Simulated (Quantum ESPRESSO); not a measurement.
# Angle-resolved view of the (100) face of rock-salt TaN (8-atom slab), part 2 of 2

How far below the vacuum do the levels of the (100) face of rock-salt TaN (8-atom slab) lie, and where along the normal do they sit? Spin–orbit coupling is left out of the bands unless a step names it.

Quantum ESPRESSO 7.5; DFT, PBEsol, plane waves, ultrasoft GBRV pseudopotentials, scalar-relativistic.

So far. Step 5 (Projected DOS and spectra): At the Fermi level the DOS is 3.48 states/eV a cell, and on the broadened curves Ta 5d holds 74 % of the total there.

### Step 6. Bands by layer

The bands are solved at chosen points on the fixed potential, and their plane-wave coefficients give each state's share by layer.

bands.in

```
&control
  calculation = 'bands'
  prefix = 'pes'
  outdir = './tmp'
  pseudo_dir = './pp'
  verbosity = 'high'
/
&system
  ibrav = 0
  nat = 8
  ntyp = 2
  ecutwfc = 40.0
  ecutrho = 200.0
  occupations = 'smearing'
  nbnd = 45
  smearing = 'fd'
  degauss = 0.00147
  nspin = 2
  starting_magnetization(2) = -0.046
/
&electrons
  conv_thr = 4.8e-08
  mixing_beta = 0.3
  electron_maxstep = 120
  mixing_mode = 'local-TF'
  diago_full_acc = .true.
/
ATOMIC_SPECIES
N 14.0070 n_pbesol_v1.2.uspp.F.UPF
Ta 180.9479 ta_pbesol_v1.uspp.F.UPF
CELL_PARAMETERS angstrom
 3.081571400 0.000000000 0.000000000
 -3.081571400 3.081571400 0.000000000
 0.000000000 0.000000000 19.536999330
ATOMIC_POSITIONS crystal
N 1.000000000 1.000000000 0.676088100
Ta 1.000000000 0.500000000 0.661151980
N 1.000000000 0.500000000 0.555765980
Ta 1.000000000 1.000000000 0.555765980
N 1.000000000 1.000000000 0.444234020
Ta 1.000000000 0.500000000 0.444234020
N 1.000000000 0.500000000 0.323911900
Ta 1.000000000 1.000000000 0.338848020
K_POINTS crystal
37
 0.50000000 0.00000000 0.00000000 1
 0.45833333 0.00000000 0.00000000 1
 0.41666667 0.00000000 0.00000000 1
 0.37500000 0.00000000 0.00000000 1
 0.33333333 0.00000000 0.00000000 1
 0.29166667 0.00000000 0.00000000 1
 ! [... 29 more points ...]
 0.05555556 0.05555556 0.00000000 1
 0.02777778 0.02777778 0.00000000 1
```

Command:

```
> OMP_NUM_THREADS=1 mpirun -n 4 pw.x -nk 4 -in bands.in > bands.out
```

Wall time 1.7 min (4 MPI ranks of Arm Neoverse V1, shared host).

A(k,E), total, spin up over k along the path and E. Zero: Fermi level.

Ten even steps from '0' (0.0 eV⁻¹) to '9' (7.6 eV⁻¹), each cell a mean:
```
435442100236677567565530012366
444545212326996643555353133279
112333444124544442004314431255
000441243233343000002412432423
000142343222211200002423432222
000134222234331011011342222343
000013111232112101111131112311
001232200332000210222222003310
332101334430001122100013354300
101002333210000002010023232100
000001121100000100210121211000
000001221200000000022112211000
010010275100000000100002740000
420100123200000011000002241000
223000522200000001000004221000
742324464400000023210144644000
665666698461001455344566985510
131113423535443321444334244454
223134301423444213321143014234
855654100251111366444641003411
443432122145334543455321212543
021221111124444222343311111344
```
Columns: k along the path (Å⁻¹) from 0 to 5.76 (not evenly spaced); rows upwards: E (eV) from -7.7 to 2.50.

A(k,E), total, spin dn over k along the path and E. Zero: Fermi level.

Ten even steps from '0' (0.0 eV⁻¹) to '9' (7.6 eV⁻¹), each cell a mean:
```
435442100236677567565530012366
444545212326996643555353133279
112333444124544442004314431255
000441243233343000002412432423
000142343222211200002423432222
000134222234331011011342222343
000013111232112101111131112311
001232200332000210222222003310
332101334430001122100013354300
101002333210000002010023232100
000001121100000100210121211000
000001221200000000022112211000
010010275100000000100002740000
420100123200000011000002241000
223000522200000001000004221000
742324464400000023210144644000
665666698461001455344566985510
131113423535443321444334244454
223134301423444213321143014234
855654100251111366444641003411
443432122145334543455321212543
021221111124444222343311111344
```
Columns: k along the path (Å⁻¹) from 0 to 5.76 (not evenly spaced); rows upwards: E (eV) from -7.7 to 2.50.

A(k,E), top over k along the path and E. Zero: Fermi level.

Values in eV⁻¹, 12 rows by 16 columns, each cell a mean:
```
2.1 2.4 2.4 0.8 0.7 1.6 3.9 3.6 2.9 2.6 3.1 2.7 1.0 0.7 1.6 3.9
0.7 1.2 1.7 1.9 1.8 1.4 2.4 2.4 1.2 0.8 0.7 1.8 1.6 1.8 1.4 2.4
0.1 0.4 1.9 1.4 1.6 1.5 1.4 1.0 0.8 0.1 0.4 1.8 1.3 1.6 1.5 1.4
0.1 0.5 1.3 1.2 0.9 1.6 0.9 0.9 0.5 0.8 1.1 1.3 1.2 0.9 1.6 0.9
1.1 1.0 0.6 1.3 1.4 1.5 0.1 0.3 1.0 0.8 0.5 0.5 1.3 1.4 1.5 0.1
0.2 0.4 0.2 1.3 1.1 0.5 0.0 0.1 0.3 0.6 0.5 0.4 1.3 1.1 0.5 0.0
0.4 0.2 0.5 1.0 2.6 0.2 0.0 0.0 0.3 0.3 0.6 0.4 1.0 2.6 0.2 0.0
1.7 0.8 0.3 1.8 1.9 0.2 0.0 0.0 0.3 0.6 0.1 0.1 1.8 1.9 0.2 0.0
3.4 2.6 2.5 3.0 2.3 1.9 0.2 0.2 1.4 2.1 1.5 1.8 2.8 2.3 1.9 0.2
2.0 1.8 2.1 1.8 1.6 2.8 2.5 2.1 2.4 1.9 2.4 2.5 2.0 1.6 2.8 2.5
1.2 2.1 1.8 0.4 0.3 1.4 1.6 2.0 1.7 2.4 1.8 1.8 0.5 0.3 1.4 1.6
0.4 0.9 0.8 0.6 0.6 0.9 1.3 1.3 1.2 0.9 1.3 1.0 0.5 0.6 0.9 1.3
```
Columns: k along the path (Å⁻¹) from 0 to 5.76 (not evenly spaced); rows upwards: E (eV) from -7.7 to 2.50.

A(k,E), middle over k along the path and E. Zero: Fermi level.

Ten even steps from '_' (0.0 eV⁻¹) to '@' (9.3 eV⁻¹), each cell a mean:
```
::..--::::..______....----====::--==::==::::::______..::----
::::--::::--....::::__==****==----::::::::..--....::..__==**
____..::::::::::::__..::--..::----..____::....::::..__..::::
______--::..::--::......::--::__________::::__..--::..::..--
______..::..::--::........____..________..::....--::........
______..--::......__..--..::____________..::::..........--..
________..::______......____..__________....::______..::..__
______..::....____::::..______..____......::....____::::..__
::::..____..::------::__________....________..::----::::____
..________::::::::....____________..________::::::......____
__________......__..________________..______..__..__..______
__________....____::__________________..........____..______
____________........__________________________......________
______..________..________________________________..________
____..______......____________________________......________
....________..**==____________________________..##--________
::..........::%%##..__________......__........--%%**..______
__________..==::----________________________..==::==::______
::::....::--==__..++..____________....____..--==__::++______
@@**++==--++::____--==________::====--::--==++..__..====____
**++======::..::....++==------++====++**++==::..::..::++==--
__--..::::..........::++**++**::::::----::::::........::++**
```
Columns: k along the path (Å⁻¹) from 0 to 5.76 (not evenly spaced); rows upwards: E (eV) from -7.7 to 2.50.

Peaks of A(k,E) at the labelled points: for each region the eleven nearest the zero at most, each over 6 % of that point's highest, and the highest may be left out; weight and spread sum the levels within three half widths or 0.3 eV, so near peaks share levels. Peaks of the spectral function, the first 40 of 128 rows:

| point | weight on | E (eV) | A (1/eV) | weight near the peak | rms spread of levels (eV) |
| --- | --- | --- | --- | --- | --- |
| (½,0) | total | -6.72 | 18.64 | 8 | 0.072 |
| (½,0) | total | -6.42 | 15.07 | 8 | 0.141 |
| (½,0) | total | -5.3 | 14.05 | 4 | 0 |
| (½,0) | total | -4.9 | 15.23 | 8 | 0.138 |
| (½,0) | total | -4.62 | 14.75 | 8 | 0.138 |
| (½,0) | total | -3.9 | 13.24 | 4 | 0 |
| (½,0) | total | -1.62 | 12.74 | 4 | 0 |
| (½,0) | total | 1.74 | 13.34 | 4 | 0 |
| (½,0) | total | 2.22 | 13.4 | 4 | 0 |
| (½,0) | top | -6.7 | 2.411 | 1.386 | 0.159 |
| (½,0) | top | -6.42 | 2.323 | 1.246 | 0.141 |
| (½,0) | top | -5.3 | 4.803 | 1.339 | 0 |
| (½,0) | top | -4.9 | 7.215 | 3.598 | 0.137 |
| (½,0) | top | -4.64 | 6.083 | 3.598 | 0.137 |
| (½,0) | top | -3.9 | 6.041 | 1.837 | 0 |
| (½,0) | top | -1.62 | 3.515 | 1.101 | 0 |
| (½,0) | top | 1.74 | 4.179 | 1.253 | 0 |
| (½,0) | top | 2.22 | 4.424 | 1.33 | 0 |
| (½,0) | middle | -6.82 | 15.31 | 6.476 | 0.071 |
| (½,0) | middle | -6.42 | 10.43 | 5.507 | 0.141 |
| (½,0) | middle | -5.3 | 4.441 | 1.321 | 0 |
| (½,0) | middle | -4.62 | 2.597 | 0.804 | 0.067 |
| (½,0) | middle | -3.9 | 1.159 | 0.325 | 0 |
| (½,0) | middle | -1.62 | 5.712 | 1.797 | 0 |
| (½,0) | middle | 1.74 | 4.987 | 1.494 | 0 |
| (½,0) | middle | 2.22 | 4.554 | 1.34 | 0 |
| Γ | total | -5.02 | 20.75 | 12 | 0.169 |
| Γ | total | -4.78 | 16.66 | 10 | 0.127 |
| Γ | total | -4.44 | 8.428 | 2 | 0 |
| Γ | total | -3.26 | 26.13 | 10 | 0.104 |
| Γ | total | -2.14 | 7.128 | 2 | 0 |
| Γ | total | -1.56 | 13.19 | 4 | 0 |
| Γ | total | -0.22 | 6.921 | 2 | 0 |
| Γ | total | 0.32 | 7.729 | 2 | 0 |
| Γ | total | 0.7 | 14.28 | 6 | 0.126 |
| Γ | total | 0.96 | 8.832 | 6 | 0.126 |
| Γ | total | 1.42 | 13.13 | 4 | 0.013 |
| Γ | top | -5.08 | 4.397 | 2.374 | 0.116 |
| Γ | top | -4.78 | 2.088 | 1.539 | 0.128 |
| Γ | top | -4.44 | 2.452 | 0.654 | 0 |

States with weight above 0.08 nearest the zero at (½,0) of the zone, within the window kept, -7.9 to 2.6 eV (levels that the program groups as degenerate share a row):

| E (eV) | weight, total | weight, top | weight, middle | spin |
| --- | --- | --- | --- | --- |
| -4.62 | 2.00 | 0.81 | 0.38 | down |
| -4.62 | 2.00 | 0.81 | 0.38 | up |
| -3.90 | 2.00 | 0.92 | 0.16 | down |
| -3.90 | 2.00 | 0.92 | 0.16 | up |
| -1.61 | 2.00 | 0.55 | 0.90 | down |
| -1.61 | 2.00 | 0.55 | 0.90 | up |
| 1.75 | 2.00 | 0.63 | 0.75 | down |
| 1.75 | 2.00 | 0.63 | 0.75 | up |
| 2.22 | 2.00 | 0.67 | 0.67 | down |
| 2.22 | 2.00 | 0.67 | 0.67 | up |

States with weight above 0.08 nearest the zero at Γ of the zone, within the window kept, -7.9 to 2.6 eV (levels that the program groups as degenerate share a row):

| E (eV) | weight, total | weight, top | weight, middle | spin |
| --- | --- | --- | --- | --- |
| -0.21 | 1.00 | 0.36 | 0.29 | down |
| -0.21 | 1.00 | 0.36 | 0.29 | up |
| 0.32 | 1.00 | 0.13 | 0.75 | down |
| 0.32 | 1.00 | 0.13 | 0.75 | up |
| 0.70 | 2.00 | 0.69 | 0.65 | down |
| 0.70 | 2.00 | 0.69 | 0.65 | up |
| 0.97 | 1.00 | 0.29 | 0.44 | down |
| 0.97 | 1.00 | 0.29 | 0.44 | up |
| 1.40 | 1.00 | 0.45 | 0.09 | down |
| 1.40 | 1.00 | 0.45 | 0.09 | up |

States with weight above 0.08 nearest the zero at (0,½) of the zone, within the window kept, -7.9 to 2.6 eV (levels that the program groups as degenerate share a row):

| E (eV) | weight, total | weight, top | weight, middle | spin |
| --- | --- | --- | --- | --- |
| 0.02 | 2.00 | 0.67 | 0.71 | down |
| 0.02 | 2.00 | 0.67 | 0.71 | up |
| 0.97 | 2.00 | 0.53 | 1.02 | down |
| 0.97 | 2.00 | 0.53 | 1.02 | up |
| 1.59 | 2.00 | 0.88 | 0.26 | down |
| 1.59 | 2.00 | 0.88 | 0.26 | up |
| 1.94 | 2.00 | 0.28 | 1.47 | down |
| 1.94 | 2.00 | 0.28 | 1.47 | up |
| 1.97 | 2.00 | 0.74 | 0.55 | down |
| 1.97 | 2.00 | 0.74 | 0.55 | up |

States with weight above 0.08 nearest the zero at (½,½) of the zone, within the window kept, -7.9 to 2.6 eV (levels that the program groups as degenerate share a row):

| E (eV) | weight, total | weight, top | weight, middle | spin |
| --- | --- | --- | --- | --- |
| 0.02 | 2.00 | 0.67 | 0.71 | down |
| 0.02 | 2.00 | 0.67 | 0.71 | up |
| 0.97 | 2.00 | 0.53 | 1.02 | down |
| 0.97 | 2.00 | 0.53 | 1.02 | up |
| 1.59 | 2.00 | 0.88 | 0.26 | down |
| 1.59 | 2.00 | 0.88 | 0.26 | up |
| 1.94 | 2.00 | 0.28 | 1.47 | down |
| 1.94 | 2.00 | 0.28 | 1.47 | up |
| 1.97 | 2.00 | 0.74 | 0.55 | down |
| 1.97 | 2.00 | 0.74 | 0.55 | up |

### Step 7. Results

```json
{
  "work function": "3.48 eV",
  "Ta 5d centre of the filled part above −10 eV, from the plotted curve, layer 3": "-4.49 eV",
  "Ta 5d centre of the filled part above −10 eV, from the plotted curve, layer 1": "-4.20 eV"
}
```

What this shows: The Fermi level of the (100) face of rock-salt TaN (8-atom slab) lies 3.48 eV below the vacuum. Only the strongest levels a point were stored, too few to count surface states. At 21.2 eV the valence spectrum has its highest listed peaks within 10.8 eV at 0.2 eV (Ta 5d), 0.9 eV (Ta 5d), 5.3 eV (N 2p), 6.7 eV (N 2p) and 8.5 eV (N 2p). At 1486.7 eV the valence spectrum has its highest listed peaks within 13 eV at 0.2 eV (Ta 5d), 0.9 eV (Ta 5d), 5.3 eV (Ta 5d), 6.1 eV (Ta 5d) and 6.7 eV (Ta 5d). The shell named is the one with most of the intensity, cross sections included, not always the one with most states there. Small or evenly spaced maxima in the DOS and spectra can be ripples of the k-mesh or the slab's few quantum-well levels. Spin–orbit coupling is left out, which matters for the heavy atoms here. The slab's own atoms span 6.9 Å, so bulk bands appear as a few quantum-well levels, and states of the two faces can mix.

[Logs are printed without paths, hosts, clocks, repeated set-up lines and the standing remarks that a program may print on its own settings, such as how far it seeks lower states.]

[Hosts, paths, dates, database ids (printed as entryN), source tags and the programs' standing remarks are cut or masked in the printed files.]

[Maps of the electrostatic potential energy from the unnamed code leave out the sawtooth potential of an applied field or a dipole correction, so their vacuum need not be flat; work functions include it.]
